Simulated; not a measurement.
# Meshes and cutoff for the phonons of MgO (P6_3mc), part 2 of 2

Wanted: convergence of the phonons of MgO (P6_3mc) against cost.

DFT PBEsol, scalar-relativistic, plane waves, PAW; PAW set soft_1.

So far. Step 3 (The dispersion): Symmetry leaves 6 wavevectors to solve. The lowest mode among them, the acoustic zeros apart, lies at q = (0, 0.333, 0) and is real, 125 cm⁻¹. Step 7 (Another k mesh, k-mesh 6×6×4, q mesh 2×2×2): The highest optical mode at the zone centre (no LO-TO term) is 519.7 cm⁻¹, -0.0 cm⁻¹ against the base run. The relaxed cell has a = 3.303, c = 5.020 Å (conventional setting).

### Step 8. Another k mesh, k-mesh 8×8×6, q mesh 2×2×2

The k mesh is changed to 8×8×6 on a small fixed q mesh, to find the coarsest that serves.

input.yaml reads:

```yaml
crystal:
  lattice:
    - [3.3032685815, 0.0, 0.0]
    - [-1.6516342908, 2.8607145071, 0.0]
    - [0.0, 0.0, 5.0201178045]
  atoms:
    - { symbol: Mg, position: [0.3333333333, 0.6666666667, 0.0037098154] }
    - { symbol: Mg, position: [0.6666666667, 0.3333333333, 0.5037098154] }
    - { symbol: O, position: [0.3333333333, 0.6666666667, 0.4008901846] }
    - { symbol: O, position: [0.6666666667, 0.3333333333, 0.9008901846] }
kpoints:
  mp_grid: { grid: [8, 8, 6] }
hamiltonian:
  xc: pbesol
  pseudopotentials: { kind: paw, paw: { folder: soft_1 }, xc_functional: pbe }
scf:
  occupations: { method: fixed }
output:
  eigenvalues: true
phonons:
  method: dfpt
  dielectric: true
  rigid_motions: translations
  qmesh: [2, 2, 2]
  temperatures: { t_max: 1000, t_step: 50 }
  qpath:
    path:
      - [[0.0, 0.0, 0.0], [0.5, 0.0, 0.0], [0.33333333, 0.33333333, 0.0], [0.0, 0.0, 0.0], [0.0, 0.0, 0.5], [0.5, 0.0, 0.5], [0.33333333, 0.33333333, 0.5], [0.0, 0.0, 0.5]]
      - [[0.5, 0.0, 0.5], [0.5, 0.0, 0.0]]
      - [[0.33333333, 0.33333333, 0.5], [0.33333333, 0.33333333, 0.0]]
    npoints: 10
```

Launch:

```console
> dft run input.yaml --threads 4 --pin off --max-ram 16384MiB --backend cpu --events-out ev --progress --plain --runs-dir out
```

Elapsed: 74 s, on 4 threads of Arm Neoverse V1, shared host; peak memory 0.76 GiB; 4.7 min of CPU time.

The highest optical mode at the zone centre (no LO-TO term) is 519.7 cm⁻¹, -0.0 cm⁻¹ against the base run.

### Step 9. Another cutoff, cutoff 170 eV, k-mesh 10×10×6

The cutoff is set to 170 eV on a small fixed q mesh.

Changes to input.yaml since step 8:

```diff
@@ -11,3 +11,3 @@
 kpoints:
-  mp_grid: { grid: [8, 8, 6] }
+  mp_grid: { grid: [10, 10, 6] }
 hamiltonian:
@@ -21,4 +21,2 @@
   method: dfpt
-  dielectric: true
-  rigid_motions: translations
   qmesh: [2, 2, 2]
@@ -31 +29,3 @@
     npoints: 10
+basis:
+  ecutwfc: 170
```

Elapsed: 63 s, on 4 threads; peak memory 0.83 GiB; 3.9 min of CPU time.

The run finished; it serves as a test, and its numbers are not taken as the result.

### Step 10. Another cutoff, cutoff 230 eV, k-mesh 10×10×6

The cutoff is set to 230 eV on a small fixed q mesh.

Changes to input.yaml since step 9:

```diff
@@ -30,2 +30,2 @@
 basis:
-  ecutwfc: 170
+  ecutwfc: 230
```

The job ended after 41 s (4 threads; peak memory 0.54 GiB; 2.6 min of CPU time).

The run finished; it serves as a test, and its numbers are not taken as the result.

### Step 11. Another cutoff, cutoff 290 eV, k-mesh 10×10×6

The cutoff is set to 290 eV on a small fixed q mesh.

Changes to input.yaml since step 10:

```diff
@@ -30,2 +30,2 @@
 basis:
-  ecutwfc: 230
+  ecutwfc: 290
```

The job ended after 51 s (4 threads; peak memory 0.61 GiB).

The run finished; it serves as a test, and its numbers are not taken as the result.

### Step 12. Another cutoff, cutoff 360 eV, k-mesh 10×10×6

The cutoff is set to 360 eV on a small fixed q mesh.

Changes to input.yaml since step 11:

```diff
@@ -30,2 +30,2 @@
 basis:
-  ecutwfc: 290
+  ecutwfc: 360
```

Elapsed: 71 s, on 4 threads; peak memory 0.73 GiB; 4.6 min of CPU time.

Frequencies (cm⁻¹) solved at each irreducible wavevector; negative means imaginary. Frequencies by wavevector, by row:

| q in reciprocal lattice units | star | mode 1 | mode 2 | mode 3 | mode 4 | mode 10 | mode 11 | mode 12 |
| --- | --- | --- | --- | --- | --- | --- | --- | --- |
| 0 0 0 | 1 | 0 | 0 | 0 | 190.5 | 517.2 | 520.1 | 520.1 |
| 0 0 -0.5 | 1 | 136.8 | 136.8 | 136.8 | 136.8 | 518.4 | 617.6 | 617.6 |
| 0 -0.5 0 | 3 | 142.9 | 233.9 | 272.9 | 327.9 | 524 | 541.6 | 556.4 |
| 0 -0.5 -0.5 | 3 | 166.3 | 166.3 | 221.5 | 221.5 | 518 | 537.1 | 537.1 |

The highest optical mode at the zone centre (no LO-TO term) is 520.1 cm⁻¹, +0.4 cm⁻¹ against the base run.

### Step 13. Another cutoff, cutoff 550 eV, k-mesh 10×10×6

The cutoff is set to 550 eV on a small fixed q mesh.

Changes to input.yaml since step 12:

```diff
@@ -30,2 +30,2 @@
 basis:
-  ecutwfc: 360
+  ecutwfc: 550
```

The job ended after 2.3 min (4 threads; peak memory 1.1 GiB; 9 min of CPU time).

The highest optical mode at the zone centre (no LO-TO term) is 519.5 cm⁻¹, -0.2 cm⁻¹ against the base run.

### Step 14. Summary of results

```yaml
highest_optical_mode_at_the_zone_centre_no_lo_to_term_k_mesh_4x4x2: 520 cm⁻¹
highest_optical_mode_at_the_zone_centre_no_lo_to_term_k_mesh_4x4x4: 520 cm⁻¹
highest_optical_mode_at_the_zone_centre_no_lo_to_term_k_mesh_6x6x4: 520 cm⁻¹
highest_optical_mode_at_the_zone_centre_no_lo_to_term_k_mesh_8x8x6: 520 cm⁻¹
highest_optical_mode_at_the_zone_centre_no_lo_to_term_cutoff_170_ev: 697 cm⁻¹
highest_optical_mode_at_the_zone_centre_no_lo_to_term_cutoff_230_ev: 478 cm⁻¹
highest_optical_mode_at_the_zone_centre_no_lo_to_term_cutoff_290_ev: 527 cm⁻¹
highest_optical_mode_at_the_zone_centre_no_lo_to_term_cutoff_360_ev: 520 cm⁻¹
highest_optical_mode_at_the_zone_centre_no_lo_to_term_cutoff_550_ev: 520 cm⁻¹
```

**Reading.** Over the whole k mesh series, coarse runs included, the lowest mode on the q mesh (acoustic modes at Γ apart) runs from 137.0 to 137.3 cm⁻¹; from 4×4×2 on all solved modes stay within 0.8 cm⁻¹ of the finest run (8×8×6), against a tolerance of 6.2. Over the whole cutoff series, coarse runs included, the lowest mode on the q mesh (acoustic modes at Γ apart) runs from -24.8 to 139.5 cm⁻¹; from 360 eV on all solved modes stay within 0.9 cm⁻¹ of the finest run (550 eV), against a tolerance of 6.2. All runs share the cell relaxed at the base settings, which is not exactly at rest under another k mesh or cutoff. The program warns that the interpolation holds no quadrupole term, so branches close to Γ can be off in this crystal. The PAW files were made for PBE and serve the other functionals too. These are harmonic frequencies at zero temperature: anharmonic shifts, linewidths and thermal expansion are left out.

[Logs are printed without paths, hosts, clocks, repeated set-up lines and the standing remarks that a program may print on its own settings, such as how far it seeks lower states.]

[Hosts, paths, dates, database ids (printed as entryN), source tags and the programs' standing remarks are cut or masked in the printed files.]
